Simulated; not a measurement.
# From r2SCAN to G0W0: Cs2AgSbBr6 (Fm-3m)

How far does one-shot GW move the r2SCAN gap of Cs2AgSbBr6 (Fm-3m)?

Main program and level: unnamed code; r2SCAN, then G0W0 on it, plane waves, PAW.

**What was measured.**

- Gap 2.18 eV: indirect optical gap from Tauc plot; photothermal deflection spectroscopy; film (solution-processed film on quartz, about 200 nm thick) (“Bandgap Lowering in Mixed Alloys of Cs2Ag(SbxBi1-x)Br6 Double Perovskite Thin Films”, 2020, arxiv:2007.00388).

In doubt: one-shot GW on d or f shells is unsure (step 3), so the values of those runs are not to be relied on.

## Step 1: The starting structure

The structure is cubic, space group Fm-3m (No. 225). Conventional cell: a = 11.379 Å, b = 11.379 Å, c = 11.379 Å, α = 90.00°, β = 90.00°, γ = 90.00°. Cs has 12 Br at 4.02 Å nearest. Nearest to Ag lie 6 Br at 2.86 Å. Nearest to Sb lie 6 Br at 2.83 Å. Nearest to Br lie 1 Sb at 2.83 Å and 1 Ag at 2.86 Å and 4 Cs at 4.02 Å. Farther neighbours and most contacts between anions are not listed.

The cell and positions are those that the Materials Project relaxed with its own functionals (PBE, PBE+U or r2SCAN), kept fixed. Spin-orbit coupling is left out unless a step names it. The default PAW set here is soft_2. Its files were made with PBE.

## Step 2: The r2SCAN band structure

Levels along a band path and on the mesh show where this functional puts the band edges.

This step: DFT, r2SCAN, plane waves, PAW.

input.yaml reads:

```yaml
crystal:
  lattice:
    - [0.0, 5.689253, 5.689253]
    - [5.689253, 0.0, 5.689253]
    - [5.689253, 5.689253, 0.0]
  atoms:
    - { symbol: Cs, position: [0.75, 0.75, 0.75] }
    - { symbol: Cs, position: [0.25, 0.25, 0.25] }
    - { symbol: Ag, position: [0.5, 0.5, 0.5] }
    - { symbol: Sb, position: [0.0, 0.0, 0.0] }
    - { symbol: Br, position: [0.751554, 0.248446, 0.248446] }
    - { symbol: Br, position: [0.248446, 0.248446, 0.751554] }
    - { symbol: Br, position: [0.248446, 0.751554, 0.751554] }
    - { symbol: Br, position: [0.248446, 0.751554, 0.248446] }
    - { symbol: Br, position: [0.751554, 0.248446, 0.751554] }
    - { symbol: Br, position: [0.751554, 0.751554, 0.248446] }
kpoints:
  mp_grid: { grid: [4, 4, 4] }
  band_path:
    path:
      - [[0.0, 0.0, 0.0], [0.5, 0.0, 0.5], [0.625, 0.25, 0.625]]
      - [[0.375, 0.375, 0.75], [0.0, 0.0, 0.0], [0.5, 0.5, 0.5], [0.5, 0.25, 0.75], [0.5, 0.0, 0.5]]
    npoints: 10
hamiltonian:
  xc: r2scan
scf:
  occupations: { method: fermi_dirac, width: 0.02 }
  n_extra_bands: 7
output:
  eigenvalues: true
```

The run is started by

```sh
$ dft run input.yaml --threads 16 --pin off --max-ram 82944MiB --backend cuda --events-out ev --progress --plain --runs-dir out --devices 1 --max-vram 78GiB
```

Numbers of over 12 decimals in the logs are rounded to 6 here.

What it wrote:

```text
scf.n_extra_bands = 7 over 47 filled bands (N_el = 94.0): the run solves 54 bands
GPUs: using 1 of 1 available (devices: 1).
Engine: dft, aarch64-unknown-linux-gnu
Pseudopotentials: kind: paw
Pseudopotential: Cs, paw, valence charge 9, recommended cutoff 500 eV (meta_gga), Cs.paw
Pseudopotential: Ag, paw, valence charge 19, recommended cutoff 500 eV (meta_gga), Ag.paw
Pseudopotential: Sb, paw, valence charge 15, recommended cutoff 500 eV (meta_gga), Sb.paw
Pseudopotential: Br, paw, valence charge 7, recommended cutoff 500 eV (meta_gga), Br.paw
Functional definition: r2SCAN
  parameter k0 = 0.174
  parameter k1 = 0.065
  parameter a1 = 4.9479
  exchange = r2scan_x(k0 = k0, k1 = k1, a1 = a1)
  correlation = r2scan_c
device memory: the entry about to start is reckoned to put 10.5 GiB on a device that reports 147.2 GiB free (of which the cap on the GPU budget leaves the run 78.0 GiB)
GPU FFT provider: cuFFT
GPU libraries: cuBLAS 13.8.1, cuFFT 12.4.0, cuSOLVER 12.3.2
GPU matrix products: emulated (plane waves: as basis.precision tells), large ones in fixed point in workspaces of 1.00 GiB
Crystal: 10 atoms, lattice volume = 368.295 Å³
Basis set: ecut = 500 eV, 9377 PW (Γ), exchange–correlation on 240×240×240 points (64 copies of the dense FFT grid, shifted against one another)
Bands: 54, of which v1, the nominal top of the filled ones, is band 47 counted from 1 (46 counted from 0)
Symmetry: 48 space group operations
Space group: Fm-3m (ITA 225), of the structure as read, at distance tolerance 7.2e-5 Å
k-points: 8 of 64
Non-local potential: Cs, projectors of the file, l = 0: 3, l = 1: 2, l = 2: 2, l = 3: 2
Non-local potential: Ag, projectors of the file, l = 0: 3, l = 1: 2, l = 2: 2, l = 3: 1
Non-local potential: Sb, projectors of the file, l = 0: 2, l = 1: 2, l = 2: 2, l = 3: 2
Non-local potential: Br, projectors of the file, l = 0: 2, l = 1: 2, l = 2: 2
PAW form: soft (Blöchl's): semilocal exchange-correlation on the pseudo side does not see the compensation charge
PAW frozen core: Cs, regenerated for the run's functional (the file was generated under x = pbe(κ = 0.804, μ = 0.219515), c = pbe(β = 0.066725))
PAW frozen core: Ag, regenerated for the run's functional (the file was generated under x = pbe(κ = 0.804, μ = 0.219515), c = pbe(β = 0.066725))
PAW frozen core: Sb, regenerated for the run's functional (the file was generated under x = pbe(κ = 0.804, μ = 0.219515), c = pbe(β = 0.066725))
PAW frozen core: Br, regenerated for the run's functional (the file was generated under x = pbe(κ = 0.804, μ = 0.219515), c = pbe(β = 0.066725))
PAW one-centre angular grid: Cs, 302 points (default); XC on 160 Gauss nodes
PAW one-centre angular grid: Ag, 590 points (default); XC on 160 Gauss nodes
PAW one-centre angular grid: Sb, 590 points (default); XC on 160 Gauss nodes
PAW one-centre angular grid: Br, 302 points (default); XC on 160 Gauss nodes
Initial density: superposition of atomic densities (neutral atoms: chi_scale 0, normalization atom), corrected by the library's trained network
Initial wavefunctions: pseudopotential atomic-orbital guess
GPU buffer pool allocated for 216000 grid points (all kernels)
GPU transforms: local potential and band sums: pruned to the plane-wave sphere, on 60×60×60
Functional: x = r2scan, c = r2scan; τ floored in thin density (d = 2e-4 eV/Å³)
SCF iter   1: F=—  HF=-42244.475769 eV  |F-HF|=—  |Δ(HF+E_count)|=         —  Δρ=3.64e-3  dr2=6.94e-2  dr2_τ=1.99e-2  ethr=1.77e-3  ⟨swp⟩=14.1  Hψ=2267  notcnv=0
preconditioner: auto → Resta (q_TF=auto, 2.173 Å⁻¹)  ε∞=3.6  [insulator: Δε(μ)=1.258 eV  Ē_g=10.097 eV  σ=0.020 eV  W_gap=1.00  n_scr=58 (ndim 8)  ℏωp=16.4 eV  f_vac=0.046  D(μ)=0.00/eV (n_scr^D=0)  ε∞_Penn≈3.6]
SCF iter   2: F=—  HF=-42244.506216 eV  |F-HF|=—  |Δ(HF+E_count)|=   3.04e-2  Δρ=1.69e-3  dr2=8.29e-3  dr2_τ=1.05e-3  ethr=7.38e-5  ⟨swp⟩=3.2  Hψ=855  notcnv=0  defer=22
SCF iter   3: F=—  HF=-42244.506005 eV  |F-HF|=—  |Δ(HF+E_count)|=   2.11e-4  Δρ=6.68e-4  dr2=1.64e-3  dr2_τ=9.60e-5  ethr=8.82e-6  ⟨swp⟩=2.1  Hψ=746  notcnv=0  defer=22
SCF iter   4: F=—  HF=-42244.505994 eV  |F-HF|=—  |Δ(HF+E_count)|=   1.09e-5  Δρ=1.51e-4  dr2=9.23e-5  dr2_τ=9.49e-6  ethr=1.74e-6  ⟨swp⟩=2.0  Hψ=777  notcnv=0  defer=22
SCF iter   5: F=—  HF=-42244.506390 eV  |F-HF|=—  |Δ(HF+E_count)|=   3.97e-4  Δρ=4.71e-5  dr2=9.24e-6  dr2_τ=6.72e-7  ethr=9.82e-8  ⟨swp⟩=2.0  Hψ=650  notcnv=0  defer=22
SCF iter   6: F=—  HF=-42244.506393 eV  |F-HF|=—  |Δ(HF+E_count)|=   3.07e-6  Δρ=9.95e-6  dr2=4.83e-7  dr2_τ=2.55e-8  ethr=9.83e-9  ⟨swp⟩=2.0  Hψ=738  notcnv=0  defer=22
SCF iter   7: F=-42244.506394 eV  HF=-42244.506394 eV  |F-HF|=1.10e-8  |Δ(HF+E_count)|=   2.55e-7  Δρ=2.53e-6  dr2=4.40e-8  dr2_τ=1.99e-9  ethr=1.06e-10  ⟨swp⟩=12.5  Hψ=1623  notcnv=0
SCF 1 converged in 7 iterations: F = -42244.506394 eV  dr2 = 4.40e-8
  greatest PAW one-centre occupation: 1.002 electrons in one spin orbital (limit 2), on the Ag atom at site 2 (counted from 0), in its partial waves of l = 1
device memory: the entry about to start is reckoned to put 11.9 GiB on a device that reports 147.2 GiB free (of which the cap on the GPU budget leaves the run 78.0 GiB)
NSCF: frozen V_eff on 62 k-points, pencils in batches of 32, up to order 240
SCF converged after 7 iterations
Free energy (F): -42244.506394 eV
Harris-Foulkes:  -42244.506394 eV  (|F-HF|=1.10e-8)
Internal energy: -42244.506394 eV  (E = F + TS)
E sigma→0 (E₀):  -42244.506394 eV
Fermi energy:    4.308445 eV
--- Per-component energies (eV) ---
  E_band       = -975.498674
  E_kinetic    = 1818.536704
  E_local      = -8572.650767  (includes V_loc(G=0)·N_el)
  E_nonlocal   = 923.654000
  E_hartree    = 3571.523496
  E_xc         = -2132.810487
  E_vxc        = -1324.980861  (∫ρ·V_xc dr)
  E_paw        = -32332.618260  (= ΣΔE_a)
  E_vpaw       = -1037.237458  (= ΣTr[D̂ρ^β])
  E_aug_tail   = 0.000053  (compensation charges beyond the density's cutoff)
  E_vtau       = 74.130266  (kinetic-family band-sum trace: ∫τ·v_τ [+ j·A + Jᵃ·Aᵃ] dr)
  E_ewald      = -5519.288455
  E_core_change = -0.852678  (= ΣΔE_core)
  E_smearing   = -0.000000  (= −TS)
  E_closure    = 0.000000  (closes the sum)
  Σ components = -42244.506394   (vs F -42244.506394, Δ=0.00e0)
--- Band table (eV; the first three rows and the last of 8) ---
  k-point 0: bands = [... 43 lower, 2.2660, 2.2660, 2.6359, 2.6359, 5.9544, 5.9544, 5.9544, 7.7326, ... 3 higher]
  k-point 1: bands = [... 43 lower, 2.1337, 2.1732, 2.3303, 2.3303, 5.4475, 6.5415, 6.5415, 8.2665, ... 3 higher]
  k-point 2: bands = [... 43 lower, 1.9886, 2.1825, 2.1825, 2.5587, 4.9148, 7.1295, 7.1295, 9.0407, ... 3 higher]
  k-point 7: bands = [... 43 lower, 2.0345, 2.0345, 2.1439, 3.5995, 6.1691, 6.5086, 6.5086, 8.9138, ... 3 higher]
```

Elapsed: 2.5 s, on 1 × NVIDIA GB200 (shared by 2 runs) with 16 threads of Arm Neoverse V2, shared host; peak memory 1.6 GiB.

This step gave:

| Property | Result |
| --- | --- |
| filled bands | 47 |
| gap | 1.207 eV |
| valence top at | X |
| conduction bottom at | L |
| least direct gap | 2.218 eV |

Over mesh and path the gap is 1.207 eV, from k = (0.500, 0.000, 0.500) to k = (0.500, 0.500, 0.500). The least direct gap found is 2.218 eV, at k = (0.500, 0.400, 0.600).

The electronic bands at the labelled points (eV, zero at the top of the highest nominally filled band):

| point | band 44 | band 45 | band 46 | band 47 | band 48 | band 49 | band 50 | band 51 |
| --- | --- | --- | --- | --- | --- | --- | --- | --- |
| Γ | -1.44 | -1.44 | -1.07 | -1.07 | 2.25 | 2.25 | 2.25 | 4.03 |
| halfway | -1.71 | -1.45 | -1.07 | -1.07 | 2.46 | 2.46 | 2.58 | 4.72 |
| X | -1.77 | -1.46 | -1.08 | 0.00 | 2.64 | 2.64 | 2.94 | 4.39 |
| halfway | -1.77 | -1.49 | -1.17 | -0.04 | 2.48 | 2.77 | 2.92 | 4.60 |
| U | -1.75 | -1.61 | -1.35 | -0.19 | 2.18 | 2.86 | 3.07 | 5.07 |
| jump to K | -1.75 | -1.61 | -1.35 | -0.19 | 2.18 | 2.86 | 3.07 | 5.07 |
| halfway | -1.66 | -1.55 | -1.52 | -1.15 | 1.93 | 2.50 | 3.19 | 4.79 |
| Γ | -1.44 | -1.44 | -1.07 | -1.07 | 2.25 | 2.25 | 2.25 | 4.03 |
| halfway | -1.57 | -1.53 | -1.38 | -1.38 | 1.74 | 2.83 | 2.83 | 4.56 |
| L | -1.72 | -1.53 | -1.53 | -1.15 | 1.21 | 3.42 | 3.42 | 5.33 |
| halfway | -1.72 | -1.68 | -1.51 | -0.55 | 1.68 | 3.13 | 3.28 | 5.60 |
| W | -1.67 | -1.67 | -1.56 | -0.11 | 2.46 | 2.80 | 2.80 | 5.21 |
| halfway | -1.77 | -1.52 | -1.27 | -0.06 | 2.54 | 2.69 | 2.90 | 4.78 |
| X | -1.77 | -1.46 | -1.08 | 0.00 | 2.64 | 2.64 | 2.94 | 4.39 |

## Step 3: The quasiparticle correction

G0W0 replaces the xc potential by a self-energy built once from the orbitals of the start. Levels are corrected in the window of bands that the input names, at points of the mesh.

This step: G0W0 on r2SCAN, plane waves, PAW.

Changes to input.yaml since step 2:

```diff
@@ -18,13 +18,12 @@
   mp_grid: { grid: [4, 4, 4] }
-  band_path:
-    path:
-      - [[0.0, 0.0, 0.0], [0.5, 0.0, 0.5], [0.625, 0.25, 0.625]]
-      - [[0.375, 0.375, 0.75], [0.0, 0.0, 0.0], [0.5, 0.5, 0.5], [0.5, 0.25, 0.75], [0.5, 0.0, 0.5]]
-    npoints: 10
 hamiltonian:
   xc: r2scan
+  pseudopotentials: { kind: paw, source: dft }
 scf:
-  occupations: { method: fermi_dirac, width: 0.02 }
-  n_extra_bands: 7
-output:
-  eigenvalues: true
+  occupations: { method: fixed }
+gw:
+  n_empty_bands: 5242
+  ecut_chi: 340.0
+  qp_bands: [v3, c3]
+  qp_kpoints: band_edges
+  screening: { model: contour_deformation }
```

What it wrote:

```text
GPUs: using 1 of 1 available (devices: 1).
[...]
Crystal: 10 atoms, lattice volume = 368.295 Å³
Basis set: ecut = 680 eV, 14841 PW (Γ), exchange–correlation on 288×288×288 points (64 copies of the dense FFT grid, shifted against one another)
Bands: 96, of which v1, the nominal top of the filled ones, is band 80 counted from 1 (79 counted from 0)
Symmetry: 48 space group operations
[...]
k-points: 8 of 64
[...]
SCF iter   1: F=—  HF=-65210.956428 eV  |F-HF|=—  |Δ(HF+E_count)|=         —  Δρ=4.87e-2  dr2=1.44e1  dr2_τ=1.91e-1  ethr=3.10e-3  ⟨swp⟩=8.8  Hψ=2908  notcnv=0  defer=109
[...]
SCF iter   6: F=—  HF=-65204.930211 eV  |F-HF|=—  |Δ(HF+E_count)|=   2.14e-4  Δρ=2.82e-4  dr2=3.82e-4  dr2_τ=2.78e-5  ethr=7.92e-6  ⟨swp⟩=5.0  Hψ=1548  notcnv=0  defer=108
[...]
SCF iter   8: F=—  HF=-65204.930681 eV  |F-HF|=—  |Δ(HF+E_count)|=   2.80e-5  Δρ=3.56e-5  dr2=5.30e-6  dr2_τ=2.30e-7  ethr=6.00e-8  ⟨swp⟩=4.0  Hψ=1840  notcnv=0  defer=108
[...]
SCF 1 converged in 10 iterations: F = -65204.930687 eV  dr2 = 1.81e-8
[...]
SCF converged after 10 iterations
[...]
--- G₀W₀: contour deformation, 8 samples at zero and on the imaginary axis and 2 off it, 64 q-points, 5242 empty bands' worth ---
  eigenvalues of the whole cell's RPA ε∞ on this k-mesh (on a slab, of 1 + 4πα/V) = 4.4067, 4.4067, 4.4067; static W/v taken at q = 0 is 0.226926
  bands read: the sum over 5322 bands ends inside a degenerate multiplet in 1 slot, whose members it reads at an even weight; the widest, k=0: bands 5321 to 5323 (counted from 1) at 2/3 each
  gw.qp_kpoints: band_edges: 8 of 8 stored k-points solved, in 1 pass; an edge of the gap read off the rows below is read off those points alone
    ik  band        ε_KS         Σx   Σc(E_QP)       V_xc       Z   E_QP_lin       E_QP  E_QP is
     0    78      3.6432   -19.7844     2.2254   -16.4093  0.7485     2.4499     2.4935  root
     0    79      4.0140   -26.4567     2.6912   -22.9639  0.7380     3.1935     3.2125  root
     0    80      4.0140   -26.4567     2.6912   -22.9639  0.7380     3.1935     3.2125  root
     0    81      7.3288    -9.6162    -3.5868   -13.3358  0.7757     7.4619     7.4616  root
     0    82      7.3288    -9.6162    -3.5868   -13.3358  0.7757     7.4619     7.4616  root
     0    83      7.3288    -9.6162    -3.5868   -13.3358  0.7757     7.4619     7.4616  root
     1    78      3.5505   -19.6734     2.2586   -16.2640  0.7470     2.3545     2.3996  root
     1    79      3.7080   -23.9589     2.6092   -20.4259  0.7370     2.7557     2.7841  root
     1    80      3.7080   -23.9589     2.6092   -20.4259  0.7370     2.7557     2.7841  root
     1    81      6.8228    -9.8256    -3.5055   -13.4329  0.7816     6.9248     6.9246  root
     1    82      7.9160   -11.0173    -3.6515   -14.8205  0.7592     8.0683     8.0677  root
     1    83      7.9160   -11.0173    -3.6515   -14.8205  0.7592     8.0683     8.0677  root
     2    78      3.5600   -22.6977     2.6097   -19.0927  0.7363     2.5290     2.5647  root
     2    79      3.5600   -22.6977     2.6097   -19.0927  0.7363     2.5290     2.5647  root
     2    80      3.9356   -18.1890     0.9583   -16.3719  0.7557     3.0542     3.0768  root
     2    81      6.2907    -9.6300    -3.4615   -13.1825  0.7868     6.3819     6.3817  root
     2    82      8.5038   -12.1376    -3.8585   -16.1719  0.7342     8.6806     8.6796  root
     2    83      8.5038   -12.1376    -3.8585   -16.1719  0.7342     8.6806     8.6796  root
     3    78      3.6361   -19.7641     2.2278   -16.3868  0.7484     2.4429     2.4867  root
     3    79      4.0113   -21.0171     1.5675   -18.6131  0.7487     3.1529     3.1748  root
     3    80      4.0118   -26.4680     2.7002   -22.9663  0.7375     3.1912     3.2103  root
     3    81      7.5406   -10.0383    -3.6456   -13.8245  0.7696     7.6816     7.6812  root
     3    82      7.5406   -10.0383    -3.6456   -13.8245  0.7696     7.6816     7.6812  root
     3    83      7.6628   -11.6146    -3.5609   -15.2989  0.7651     7.7866     7.7862  root
     4    78      3.4815   -20.2346     2.3487   -16.7717  0.7437     2.3237     2.3673  root
     4    79      3.7354   -24.5952     2.6572   -21.0498  0.7354     2.8208     2.8473  root
     4    80      4.6160   -21.5079     1.2865   -19.4081  0.7585     3.7871     3.8027  root
     4    81      6.9450   -10.0483    -3.5675   -13.7300  0.7788     7.0593     7.0590  root
     4    82      8.1157   -11.3092    -3.7525   -15.2248  0.7518     8.2795     8.2788  root
     4    83      8.2374   -11.5561    -3.7903   -15.5134  0.7481     8.4053     8.4044  root
     5    78      3.4579   -19.9306     2.3533   -16.4328  0.7445     2.2670     2.3134  root
     5    79      3.5363   -22.5076     2.5838   -18.9267  0.7363     2.5036     2.5392  root
     5    80      4.2797   -20.9966     1.3518   -18.8299  0.7546     3.4466     3.4648  root
     5    81      6.9707   -11.0389    -3.4068   -14.5408  0.7774     7.0659     7.0657  root
     5    82      7.7242   -10.3658    -3.7032   -14.2174  0.7639     7.8732     7.8726  root
     5    83      8.4959   -12.1062    -3.8525   -16.1356  0.7368     8.6739     8.6728  root
     6    78      3.6291   -19.7440     2.2302   -16.3646  0.7483     2.4360     2.4799  root
     6    79      4.0095   -26.4838     2.7133   -22.9687  0.7371     3.1879     3.2077  root
     6    80      5.0859   -22.7880     1.2745   -20.7261  0.7619     4.2860     4.2985  root
     6    81      7.7229   -10.2889    -3.7140   -14.1539  0.7645     7.8745     7.8740  root
     6    82      7.7229   -10.2889    -3.7140   -14.1539  0.7645     7.8745     7.8740  root
     6    83      8.0175   -10.6741    -3.8147   -14.6560  0.7551     8.1853     8.1847  root
     7    78      3.4118   -19.9810     2.3820   -16.4590  0.7436     2.2248     2.2718  root
     7    79      3.5215   -24.5299     2.7924   -20.8455  0.7292     2.6017     2.6295  root
     7    80      4.9776   -22.6346     1.3076   -20.5308  0.7610     4.1682     4.1815  root
     7    81      7.5451   -11.1813    -3.6245   -14.9401  0.7674     7.6797     7.6793  root
     7    82      7.8825   -10.5537    -3.7642   -14.4759  0.7591     8.0413     8.0406  root
     7    83      7.8825   -10.5537    -3.7642   -14.4759  0.7591     8.0413     8.0406  root
```

Wall time 15 min (1 × NVIDIA GB200 (shared by 2 runs) with 16 threads); peak memory 30 GiB.

This step gave:

```yaml
bands_summed: 5322
rpa_eps_infinity_on_this_mesh_eigenvalues: 4.407, 4.407, 4.407
plane_waves_in_the_screening_matrix: 5209
q_points_in_the_mesh: 64
g0w0_gap_over_the_corrected_points: 2.083 eV
k_of_the_valence_top: 0, -0.5, -0.5
k_of_the_conduction_bottom: 0, 0, -0.5
starting_gap_on_the_mesh: 1.205 eV
z_at_the_valence_top: 0.7619
z_at_the_conduction_bottom: 0.7868
least_direct_g0w0_gap_over_the_corrected_points: 3.256 eV
```

Over all 8 irreducible mesh points the G0W0 gap is 2.083 eV, from k = (0.000, -0.500, -0.500) to k = (0.000, 0.000, -0.500). The r2SCAN gap of this run on the mesh is 1.205 eV. The two states that bound the G0W0 gap lie that far apart at the start, so the correction of the gap is 2.083 − 1.205 = +0.878 eV. The start of this run differs from the step before in files (soft_2 PAW and hard PAW) and plane-wave cutoff (500 eV and 680 eV).

Labels follow the order of the start: v1 is the top filled band, c1 the lowest empty one; levels that stay degenerate share a row, the window can cut a multiplet, doubted levels are not marked in this list, bands outside the window were not corrected, and the list may be a part of the corrected levels. Levels before and after the correction, in eV, zero at the valence-band top of each column:

|  | conduction bottom | valence top |
| --- | --- | --- |
| Kohn-Sham | 1.20 | 0.00 |
| G0W0 | 2.08 | 0.00 |

|  | level | occupation | energy (eV) |
| --- | --- | --- | --- |
| Kohn-Sham | (0 0 -0.5) v3-v2 | 2 | -1.526 |
| Kohn-Sham | (0 0 -0.5) v1 | 2 | -1.150 |
| Kohn-Sham | (0 0 -0.5) c1 | 0 | 1.205 |
| Kohn-Sham | (0 0 -0.5) c2-c3 | 0 | 3.418 |
| Kohn-Sham | (0 -0.5 -0.5) v3 | 2 | -1.457 |
| Kohn-Sham | (0 -0.5 -0.5) v2 | 2 | -1.076 |
| Kohn-Sham | (0 -0.5 -0.5) v1 | 2 | 0.000 |
| Kohn-Sham | (0 -0.5 -0.5) c1-c2 | 0 | 2.637 |
| Kohn-Sham | (0 -0.5 -0.5) c3 | 0 | 2.932 |
| G0W0 | (0 0 -0.5) v3-v2 | 2 | -1.734 |
| G0W0 | (0 0 -0.5) v1 | 2 | -1.222 |
| G0W0 | (0 0 -0.5) c1 | 0 | 2.083 |
| G0W0 | (0 0 -0.5) c2-c3 | 0 | 4.381 |
| G0W0 | (0 -0.5 -0.5) v3 | 2 | -1.819 |
| G0W0 | (0 -0.5 -0.5) v2 | 2 | -1.091 |
| G0W0 | (0 -0.5 -0.5) v1 | 2 | 0.000 |
| G0W0 | (0 -0.5 -0.5) c1-c2 | 0 | 3.575 |
| G0W0 | (0 -0.5 -0.5) c3 | 0 | 3.886 |

The parts of the quasiparticle energy for the two states that bound the G0W0 gap, in eV on the run's own scale (QP = start + Σx + Σc − Vxc, with Σc at the quasiparticle energy):

| edge | k | band | start | Σx | Σc | Vxc | Z | QP |
| --- | --- | --- | --- | --- | --- | --- | --- | --- |
| valence top | (0.000, -0.500, -0.500) | 80 | 5.086 | −22.788 | 1.274 | −20.726 | 0.762 | 4.298 |
| conduction bottom | (0.000, 0.000, -0.500) | 81 | 6.291 | −9.630 | −3.462 | −13.182 | 0.787 | 6.382 |

[end of part 1 of 2]

[Paths, hosts, dates, memory and timing lines, banners, echoed tables and standing remarks are left out of the program output.]

[Logs are printed without paths, hosts, clocks, repeated set-up lines and the standing remarks that a program may print on its own settings, such as how far it seeks lower states.]

[Runs of the session that timed out or met a known fault of the program may be left out.]

[Cells called generated may have been cut or substituted from an entry of the Crystallography Open Database or the Materials Project.]

[Hosts, paths, dates, database ids (printed as entryN), source tags and the programs' standing remarks are cut or masked in the printed files.]

[Where an RPA ε∞ is given, it is that of the G0W0 mesh and is not shown converged in it. Names of k-points follow the symmetry that the program found, which can be lower than the space group named. Band edges on a path are those of the sampled points; other points can move an edge, and change direct to indirect where valleys lie close.]

[Hybrid gaps are those of their k-mesh and are not shown converged in it.]
